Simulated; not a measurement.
# How well the gap of CuI (Marshite) can be computed, part 2 of 3

The study climbs from cheap functionals to G0W0 on CuI (Marshite) and then asks what each convergence step is worth.

Density functionals, hybrids, G0W0, plane waves, PAW. Known limits of the many-body steps: not at the basis limit; d shell near the gap, gap tends to lie low; no spin-orbit coupling; coarse k mesh.

So far. Step 6 (HSE06): The gap stands +1.52 eV against PBE. Step 7 (PBE0): The gap stands +2.21 eV against PBE.

The database entry behind the starting cell differs from later determinations by our own check (about 0.15 % long (mineral sample)), so it need not match the best structure at ambient conditions.

In doubt: one-shot GW on d or f shells is unsure (steps 10, 11, 12, 13), so the values of those runs are not to be relied on; masses and optical values from hybrid runs of this build are listed as unsure (step 13), which bears on the screening that GW takes from such a start.

### 8. DDH-PBE0

Here the share of exact exchange is set once to one over ε∞ of the semilocal ground state, the screening that GW applies at long range.

This step: DFT, dielectric-dependent PBE0 (fraction 1/eps_inf of PBE), plane waves, PAW.

input.yaml reads:

```yaml
crystal:
  lattice:
    - [0.0, 3.0315, 3.0315]
    - [3.0315, 0.0, 3.0315]
    - [3.0315, 3.0315, 0.0]
  atoms:
    - { symbol: Cu, position: [0.25, 0.25, 0.25] }
    - { symbol: I, position: [0.0, 0.0, 0.0] }
  host: atoms
kpoints:
  mp_grid: { grid: [4, 4, 4] }
  band_path:
    path:
      - [0.0, 0.0, 0.0]
      - [-0.5, -0.5, 0.0]
      - [-0.375, -0.375, 0.25]
      - [-0.375, 0.0, 0.375]
      - [0.0, 0.0, 0.5]
      - [-0.5, -0.25, 0.25]
    npoints: 1
hamiltonian:
  xc:
    exchange: pbe
    correlation: pbe
    exx: { coeff: inverse_dielectric }
scf:
  occupations: { method: fixed }
  n_extra_bands: 4
output:
  eigenvalues: true
```

On the command line:

```sh
$ dft run input.yaml --threads 3 --pin off --max-ram 92160MiB --backend cuda --events-out ev --progress --plain --runs-dir out --devices 1 --max-vram 13GiB  # rebuilt from the run's record
```

Numbers of over 12 decimals in the logs are rounded to 6 here.

The program printed:

```text
[...]
the fraction of exact exchange is that of a crystal of Cu1I1
GPUs: using 1 of 1 available (devices: 1).
[...]
a weight of exact exchange comes from the crystal, and the text's number only plans the run
Solving k-mesh 4×4×4 for the fraction of exact exchange
[...]
E sigma→0 (E₀):  -14140.374377 eV
Fermi energy:    7.316910 eV
[...]
--- Band table (eV; the first three rows and the last of 8) ---
  k-point 0: bands = [... 14 lower, 5.0488, 7.3169, 7.3169, 7.3169, 9.8166, 13.5598, 13.5598, 13.5598]
  k-point 1: bands = [... 14 lower, 5.0392, 5.7788, 6.8990, 6.8990, 10.9638, 14.1341, 14.1341, 14.1576]
  k-point 2: bands = [... 14 lower, 5.0734, 5.1227, 6.5140, 6.5140, 10.8263, 14.0848, 14.0848, 16.0472]
  k-point 7: bands = [... 14 lower, 5.0729, 5.1477, 5.2951, 5.7684, 13.2052, 13.3190, 14.7546, 15.0069]
[key lines of the parts left out:]
Free energy (F): -14140.374377 eV
```

Elapsed: 12 s, on 1 × NVIDIA H100 80GB HBM3 (shared by 6 runs) with 3 threads of AMD EPYC 7R13 (Zen 3), shared host; peak memory 1.2 GiB; 22 s of CPU time.

This step gave:

| Item | Value |
| --- | --- |
| gap | 2.500 eV |
| valence top at | Γ |
| conduction bottom at | Γ |
| least direct gap | 2.500 eV |
| exact-exchange fraction | 0.1567 |

The gap stands +1.38 eV against PBE; the share of exchange is 0.157, one over an ε∞ of 6.4.

### 9. Dielectric tensor

ε∞ sets how strongly the crystal screens. Perturbation theory gives it with local fields and without a sum over empty bands.

This step: dielectric response by perturbation theory, PBE, plane waves, PAW.

input.yaml reads:

```yaml
crystal:
  lattice:
    - [0.0, 3.0315, 3.0315]
    - [3.0315, 0.0, 3.0315]
    - [3.0315, 3.0315, 0.0]
  atoms:
    - { symbol: Cu, position: [0.25, 0.25, 0.25] }
    - { symbol: I, position: [0.0, 0.0, 0.0] }
kpoints:
  mp_grid: { grid: [6, 6, 6] }
hamiltonian:
  xc: pbe
scf:
  occupations: { method: fixed }
dielectric: {}
```

The program printed:

```text
GPUs: using 1 of 1 available (devices: 1).
[...]
GPU FFT provider: cuFFT
GPU libraries: cuBLAS 13.8.2, cuFFT 12.4.0, cuSOLVER 12.3.4
Crystal: 2 atoms, lattice volume = 55.719 Å³
Basis set: ecut = 420 eV, 1067 PW (Γ), exchange–correlation on 60×60×60 points (8 copies of the dense FFT grid, shifted against one another)
Bands: 22, of which v1, the nominal top of the filled ones, is band 18 counted from 1 (17 counted from 0)
Symmetry: 24 space group operations
k-points: 46 of 216 (irreducible under 4 space group operations, time reversal used)
[...]
GPU buffer pool allocated for 27000 grid points (all kernels)
[...]
SCF iter   1: F=—  HF=-14138.363480 eV  |F-HF|=—  |Δ(HF+E_count)|=         —  Δρ=1.28e-3  dr2=6.94e-4  ethr=1.77e-3  ⟨swp⟩=5.0  Hψ=4121  notcnv=0  defer=86
[...]
SCF iter   8: F=-14138.363596 eV  HF=-14138.363596 eV  |F-HF|=8.73e-11  |Δ(HF+E_count)|=  5.60e-10  Δρ=5.22e-7  dr2=8.47e-11  ethr=1.00e-12  ⟨swp⟩=6.8  Hψ=4237  notcnv=0
SCF 1 converged in 8 iterations: F = -14138.363596 eV  dr2 = 8.47e-11
[...]
the response reads at least the filled bands of the reference SCF and the lowest empty band at each k-point, and that SCF's band table does not vouch for those bands. The notice of the band table in this run's record says why
[...]
DFPT response loops at Γ: preconditioner auto → none (the input reference at scf.mixing.eps_inf says where Resta's filter doesn't serve); β = 0.50; Broyden in place of MSR1
[...]
GPU buffer pool allocated for 27000 grid points (all kernels)
GPU transforms: band sums: pruned to the plane-wave sphere, on 30×30×30
Eigensolver: Dense (28 Hₖ)
[...]
SCF 1 converged in 5 iterations: F = -14138.365226 eV  dr2 = 5.18e-9
[...]
SCF converged after 8 iterations
Free energy (F): -14138.363596 eV
[...]
Internal energy: -14138.363596 eV  (E = F + TS)
E sigma→0 (E₀):  -14138.363596 eV
Fermi energy:    8.157436 eV
[...]
--- Band table (eV; the first three rows and the last of 46) ---
  k-point 0: bands = [... 14 lower, 6.3085, 8.1574, 8.1574, 8.1574, 9.2782, 13.0325, 13.0325, 13.0325]
  k-point 1: bands = [... 14 lower, 6.2996, 7.2909, 7.9641, 7.9641, 10.2071, 13.0299, 13.3802, 13.3802]
  k-point 2: bands = [... 14 lower, 6.3106, 6.6040, 7.6174, 7.6174, 10.3875, 13.6406, 13.6406, 14.5709]
  k-point 45: bands = [... 14 lower, 6.3102, 6.4499, 6.6735, 7.0212, 12.1084, 12.8272, 14.1382, 15.7094]
--- Dielectric response (ions clamped): 3 representative field directions + reference, inside a basis on a mesh of 216 k-points (Σ response iterations 15) ---
  ε∞ (high-frequency dielectric tensor):
        6.382671    -0.000000    -0.000000
       -0.000000     6.382671     0.000000
       -0.000000     0.000000     6.382671
  Born effective charges Z* (e; rows j = field, columns β = displacement):
    site 0:
         1.10041    0.00000    0.00000
        -0.00000    1.10041    0.00000
         0.00000    0.00000    1.10041
    site 1:
        -1.10041   -0.00000   -0.00000
         0.00000   -1.10041   -0.00000
        -0.00000   -0.00000   -1.10041
  Z* charge neutrality: 1.289e-6 e pre-enforcement
  solved inside a basis spanned on kpoints, on 6×6×6 k-points, its susceptibility summed on 12×12×12: ε∞ is read to err by 1.8e-2, Z* by 2.0e-2 e (field_mesh: kpoints solves on kpoints); Z* is corrected for what the basis lacks
```

It took 18 s on 1 × NVIDIA H100 80GB HBM3 (shared by 6 runs) with 3 threads; peak memory 1.2 GiB.

This step gave:

- stated error of ε∞: 0.018

One over ε∞ averages 0.16, under the quarter of exact exchange in PBE0, which by this rule of thumb may open the gap too far.

High-frequency dielectric tensor:

```
6.38 0.00 0.00
0.00 6.38 0.00
0.00 0.00 6.38
```

### 10. G0W0, 4×4×4 mesh, 58 empty bands, screening to 60 eV

G0W0 replaces the xc potential by the self-energy, built once from these orbitals. Only a window of levels is corrected, while the sums run over the empty bands that the input names.

This step: G0W0 on PBE, plane waves, PAW.

input.yaml, the sections that differ from step 9:

```yaml
kpoints:
  mp_grid: { grid: [4, 4, 4] }
gw:
  n_empty_bands: 58
  ecut_chi: 60
  qp_bands: [v2, c2]
  qp_kpoints: band_edges
  screening: { model: contour_deformation }
# crystal, hamiltonian, scf: as in step 9
# dielectric: removed
```

The program printed:

```text
GPUs: using 1 of 1 available (devices: 1).
[...]
GPU FFT provider: cuFFT
GPU libraries: cuBLAS 13.8.2, cuFFT 12.4.0, cuSOLVER 12.3.4
Crystal: 2 atoms, lattice volume = 55.719 Å³
Basis set: ecut = 420 eV, 1067 PW (Γ)
Bands: 22, of which v1, the nominal top of the filled ones, is band 18 counted from 1 (17 counted from 0)
Symmetry: 24 space group operations
[...]
k-points: 8 of 64 (time reversal used)
[...]
1    20     13.5934    -7.1787    -4.1327   -11.7666  0.7462    14.0589    14.0485  root
[...]
6    17      6.6693   -41.6485     7.8679   -32.9531  0.6547     5.7845     5.8418  root
     6    18      6.6693   -41.6485     7.8679   -32.9531  0.6547     5.7845     5.8418  root
     6    19     10.8735    -9.4132    -3.0634   -12.6009  0.7697    10.9983    10.9978  root
     6    20     11.0618   -10.8944    -3.3069   -14.6263  0.7607    11.4948    11.4867  root
[key lines of the parts left out:]
SCF converged after 6 iterations
Free energy (F): -14138.331692 eV
Fermi energy:    8.168152 eV
```

Elapsed: 5.2 s, on 1 × NVIDIA H100 80GB HBM3 (shared by 6 runs) with 3 threads; peak memory 1 GiB; 6.4 s of CPU time.

This step gave:

```yaml
bands_summed: 76
rpa_eps_infinity_on_this_mesh_eigenvalues: 9.427, 9.427, 9.427
plane_waves_in_the_screening_matrix: 59
g0w0_gap_on_the_mesh: 2.312 eV
k_of_the_valence_top: 0, 0, 0
k_of_the_conduction_bottom: 0, 0, 0
starting_gap_on_the_mesh: 1.118 eV
least_direct_g0w0_gap_on_the_computed_points: 2.312 eV
```

The gap on the mesh goes from 1.12 eV to 2.31 eV, a correction of +1.19 eV. Between the two edge states, bare exchange in place of the xc potential would open the gap by 10.53 eV, and correlation takes back 9.33 eV.

### 11. G0W0, 4×4×4 mesh, 166 empty bands, screening to 120 eV

Another rung: the empty bands reach about as high as the screening cutoff, so the two stay in balance.

Edit input.yaml of step 10 so:

```diff
@@ -15,4 +15,4 @@
 gw:
-  n_empty_bands: 58
-  ecut_chi: 60
+  n_empty_bands: 166
+  ecut_chi: 120
   qp_bands: [v2, c2]
```

The program printed:

```text
GPUs: using 1 of 1 available (devices: 1).
[...]
GPU FFT provider: cuFFT
GPU libraries: cuBLAS 13.8.2, cuFFT 12.4.0, cuSOLVER 12.3.4
Crystal: 2 atoms, lattice volume = 55.719 Å³
Basis set: ecut = 420 eV, 1067 PW (Γ)
Bands: 22, of which v1, the nominal top of the filled ones, is band 18 counted from 1 (17 counted from 0)
Symmetry: 24 space group operations
[...]
k-points: 8 of 64 (time reversal used)
[...]
1    20     13.5934    -7.1787    -4.3529   -11.7666  0.7455    13.8307    13.8283  root
[...]
6    17      6.6693   -41.6485     8.0987   -32.9531  0.6500     6.0498     6.0726  root
     6    18      6.6693   -41.6485     8.0987   -32.9531  0.6500     6.0498     6.0726  root
     6    19     10.8735    -9.4132    -3.1485   -12.6009  0.7687    10.9127    10.9126  root
     6    20     11.0618   -10.8944    -3.4688   -14.6263  0.7589    11.3274    11.3248  root
[key lines of the parts left out:]
SCF converged after 6 iterations
Free energy (F): -14138.331692 eV
Fermi energy:    8.168152 eV
```

Wall time 6.3 s (1 × NVIDIA H100 80GB HBM3 (shared by 6 runs) with 3 threads); peak memory 1.1 GiB.

Numbers from this step:

```
bands summed                                 : 184
RPA ε∞ on this mesh (eigenvalues)            : 9.418, 9.418, 9.418
plane waves in the screening matrix          : 169
G0W0 gap on the mesh                         : 1.949 eV
k of the valence top                         : 0, 0, 0
k of the conduction bottom                   : 0, 0, 0
starting gap on the mesh                     : 1.118 eV
least direct G0W0 gap on the computed points : 1.949 eV
```

Against the run with 4×4×4 mesh, 58 empty bands, screening to 60 eV, the gap moves by −0.36 eV.

### 12. G0W0, 4×4×4 mesh, 357 empty bands, screening to 200 eV

Edit input.yaml of step 11 so:

```diff
@@ -15,4 +15,4 @@
 gw:
-  n_empty_bands: 166
-  ecut_chi: 120
+  n_empty_bands: 357
+  ecut_chi: 200.0
   qp_bands: [v2, c2]
```

The program printed:

```text
GPUs: using 1 of 1 available (devices: 1).
[...]
GPU FFT provider: cuFFT
GPU libraries: cuBLAS 13.8.2, cuFFT 12.4.0, cuSOLVER 12.3.4
Crystal: 2 atoms, lattice volume = 55.719 Å³
Basis set: ecut = 420 eV, 1067 PW (Γ)
Bands: 22, of which v1, the nominal top of the filled ones, is band 18 counted from 1 (17 counted from 0)
Symmetry: 24 space group operations
[...]
k-points: 8 of 64 (time reversal used)
[...]
GPU buffer pool allocated for 27000 grid points (all kernels)
[...]
SCF iter   1: F=—  HF=-14138.331842 eV  |F-HF|=—  |Δ(HF+E_count)|=         —  Δρ=1.70e-3  dr2=9.33e-4  ethr=1.77e-3  ⟨swp⟩=5.0  Hψ=719  notcnv=0  defer=11
[...]
SCF iter   6: F=-14138.331692 eV  HF=-14138.331692 eV  |F-HF|=3.43e-8  |Δ(HF+E_count)|=   6.14e-7  Δρ=3.63e-6  dr2=6.50e-9  ethr=2.78e-10  ⟨swp⟩=6.1  Hψ=630  notcnv=0
SCF 1 converged in 6 iterations: F = -14138.331692 eV  dr2 = 6.50e-9
[...]
G₀W₀ screening: q 1/8
[... further progress lines ...]
[...]
SCF converged after 6 iterations
Free energy (F): -14138.331692 eV
[...]
Internal energy: -14138.331692 eV  (E = F + TS)
E sigma→0 (E₀):  -14138.331692 eV
Fermi energy:    8.168152 eV
[...]
--- Band table (eV; the first three rows and the last of 8) ---
  k-point 0: bands = [... 14 lower, 6.3142, 8.1682, 8.1682, 8.1682, 9.2866, 13.0372, 13.0372, 13.0372]
  k-point 1: bands = [... 14 lower, 6.3052, 6.8932, 7.7964, 7.7964, 10.4191, 13.5934, 13.5934, 13.6378]
  k-point 2: bands = [... 14 lower, 6.3428, 6.3878, 7.4574, 7.4574, 10.3047, 13.5813, 13.5813, 15.5510]
  k-point 7: bands = [... 14 lower, 6.2657, 6.3973, 6.5665, 6.9083, 12.6499, 12.8188, 14.1741, 14.5533]
[...]
0    17      8.1682   -35.9175     5.4595   -29.8332  0.7006     7.5209     7.5434  root
     0    18      8.1682   -35.9175     5.4595   -29.8332  0.7006     7.5209     7.5434  root
     0    19      9.2866    -8.0614    -4.3129   -12.5033  0.7727     9.4162     9.4156  root
     0    20     13.0372    -6.6460    -4.3349   -11.1429  0.7532    13.2003    13.1991  root
     1    17      7.7964   -36.2722     5.8354   -29.7974  0.6927     7.1325     7.1571  root
     1    18      7.7964   -36.2722     5.8354   -29.7974  0.6927     7.1325     7.1571  root
     1    19     10.4191    -8.1077    -4.3294   -12.6165  0.7664    10.5997    10.5985  root
     1    20     13.5934    -7.1787    -4.4124   -11.7666  0.7459    13.7702    13.7689  root
     2    17      7.4574   -36.5063     6.1717   -29.6781  0.6853     6.7740     6.8011  root
     2    18      7.4574   -36.5063     6.1717   -29.6781  0.6853     6.7740     6.8011  root
     2    19     10.3047    -8.7429    -4.0757   -13.0086  0.7660    10.4960    10.4947  root
     2    20     13.5813    -7.7807    -4.1952   -12.1337  0.7471    13.7402    13.7391  root
     3    17      7.2875   -37.8565     6.6257   -30.5959  0.6765     6.6273     6.6526  root
     3    18      7.2875   -37.8565     6.6257   -30.5959  0.6765     6.6273     6.6526  root
     3    19     11.3652    -9.9749    -4.1639   -14.3993  0.7549    11.6285    11.6257  root
     3    20     11.5544    -6.6479    -3.9875   -10.6259  0.7700    11.5450    11.5450  root
     4    17      6.8961   -41.6042     7.7621   -33.2450  0.6562     6.2765     6.2990  root
     4    18      7.0292   -39.0851     7.1356   -31.3109  0.6669     6.3644     6.3907  root
     4    19     11.3383    -9.3202    -3.8544   -13.3302  0.7611    11.4948    11.4939  root
     4    20     12.7956    -8.6009    -4.3130   -13.0751  0.7482    12.9578    12.9567  root
     6    17      6.6693   -41.6485     8.0788   -32.9531  0.6483     6.0274     6.0528  root
     6    18      6.6693   -41.6485     8.0788   -32.9531  0.6483     6.0274     6.0528  root
     6    19     10.8735    -9.4132    -3.1956   -12.6009  0.7683    10.8656    10.8656  root
     6    20     11.0618   -10.8944    -3.5400   -14.6263  0.7585    11.2550    11.2536  root
```

The job ended after 9 s (1 × NVIDIA H100 80GB HBM3 (shared by 6 runs) with 3 threads; peak memory 1.3 GiB).

This step gave:

* bands summed: 375
* RPA ε∞ on this mesh (eigenvalues): 9.400, 9.400, 9.400
* plane waves in the screening matrix: 339
* q-points in the mesh: 64
* G0W0 gap on the mesh: 1.872 eV
* k of the valence top: 0, 0, 0
* k of the conduction bottom: 0, 0, 0
* starting gap on the mesh: 1.118 eV
* Z at the valence top: 0.7006
* Z at the conduction bottom: 0.7727
* least direct G0W0 gap on the computed points: 1.872 eV

Against the run with 4×4×4 mesh, 166 empty bands, screening to 120 eV, the gap moves by −0.08 eV.

Limits: finite bands, cutoff and mesh; d shell near the gap, gap tends to lie low; no spin-orbit coupling. v1 is the top filled band, c1 the lowest empty one. The levels before and after the correction (eV, zero at the valence-band top of each column):

|  | conduction bottom | valence top |
| --- | --- | --- |
| Kohn-Sham | 1.12 | 0.00 |
| G0W0 | 1.87 | 0.00 |

|  | level | occupation | energy (eV) |
| --- | --- | --- | --- |
| Kohn-Sham | Γ v2-v1 | 2 | 0.000 |
| Kohn-Sham | Γ c1 | 0 | 1.118 |
| Kohn-Sham | Γ c2 | 0 | 4.869 |
| G0W0 | Γ v2-v1 | 2 | 0.000 |
| G0W0 | Γ c1 | 0 | 1.872 |
| G0W0 | Γ c2 | 0 | 5.656 |

The parts of the quasiparticle energy at the two band edges (eV; QP = start + Σx + Σc − Vxc):

| run | edge | start | Σx | Σc | Vxc | Z | QP |
| --- | --- | --- | --- | --- | --- | --- | --- |
| 76 bands | valence top | 8.17 | -35.92 | 5.45 | -29.83 | 0.71 | 7.53 |
| 76 bands | conduction bottom | 9.29 | -8.06 | -3.89 | -12.50 | 0.77 | 9.84 |
| 184 bands | valence top | 8.17 | -35.92 | 5.53 | -29.83 | 0.70 | 7.61 |
| 184 bands | conduction bottom | 9.29 | -8.06 | -4.17 | -12.50 | 0.77 | 9.56 |
| 375 bands | valence top | 8.17 | -35.92 | 5.46 | -29.83 | 0.70 | 7.54 |
| 375 bands | conduction bottom | 9.29 | -8.06 | -4.31 | -12.50 | 0.77 | 9.42 |

### 13. G0W0@HSE06, 4×4×4 mesh, 166 empty bands, screening to 120 eV

The same correction from a different start measures what one shot leaves open. Bands and cutoff differ from the step before, so it is read against an earlier run that matches them.

This step: G0W0 on HSE06, plane waves, PAW.

Edit input.yaml of step 12 so:

```diff
@@ -11,3 +11,3 @@
 hamiltonian:
-  xc: pbe
+  xc: hse06
 scf:
@@ -15,4 +15,4 @@
 gw:
-  n_empty_bands: 357
-  ecut_chi: 200.0
+  n_empty_bands: 166
+  ecut_chi: 120
   qp_bands: [v2, c2]
```

The program printed:

```text
GPUs: using 1 of 1 available (devices: 1).
[...]
GPU FFT provider: cuFFT
GPU libraries: cuBLAS 13.8.2, cuFFT 12.4.0, cuSOLVER 12.3.4
Crystal: 2 atoms, lattice volume = 55.719 Å³
Basis set: ecut = 420 eV, 1067 PW (Γ)
Bands: 22, of which v1, the nominal top of the filled ones, is band 18 counted from 1 (17 counted from 0)
Symmetry: 24 space group operations
[...]
k-points: 8 of 64 (time reversal used)
[...]
1    19     10.9582    -7.5303    -3.9548   -11.6666  0.8195    11.1401    11.1397  root
     1    20     14.0963    -6.8329    -4.0097   -11.0197  0.8059    14.2739    14.2735  root
[...]
6    17      5.2337   -37.5540     6.1234   -31.7069  0.7310     5.5087     5.5100  root
     6    18      5.2337   -37.5540     6.1234   -31.7069  0.7310     5.5087     5.5100  root
     6    19     11.0822    -8.0489    -3.1290   -11.2807  0.8231    11.1850    11.1849  root
     6    20     11.4593    -9.2059    -3.4449   -12.9088  0.8153    11.7179    11.7172  root
[key lines of the parts left out:]
Free energy (F): -14142.425952 eV
Fermi energy:    7.177624 eV
```

Wall time 18 s (1 × NVIDIA H100 80GB HBM3 (shared by 6 runs) with 3 threads); peak memory 1.3 GiB.

Numbers from this step:

* bands summed: 184
* RPA ε∞ on this mesh (eigenvalues): 4.969, 4.969, 4.969
* plane waves in the screening matrix: 169
* G0W0 gap on the mesh: 2.706 eV
* k of the valence top: 0, 0, 0
* k of the conduction bottom: 0, 0, 0
* starting gap on the mesh: 2.644 eV
* least direct G0W0 gap on the computed points: 2.706 eV

Against the run with 4×4×4 mesh, 166 empty bands, screening to 120 eV on PBE, the gap moves by +0.76 eV, while the start moved by +1.53 eV.

[end of part 2 of 3]

[Paths, hosts, dates, memory and timing lines, banners, echoed tables and standing remarks are left out of the program output.]

[Logs are printed without paths, hosts, clocks, repeated set-up lines and the standing remarks that a program may print on its own settings, such as how far it seeks lower states.]

[Runs of the session that timed out or met a known fault of the program may be left out.]

[Cells called generated may have been cut or substituted from an entry of the Crystallography Open Database or the Materials Project.]

[Hosts, paths, dates, database ids (printed as entryN), source tags and the programs' standing remarks are cut or masked in the printed files.]
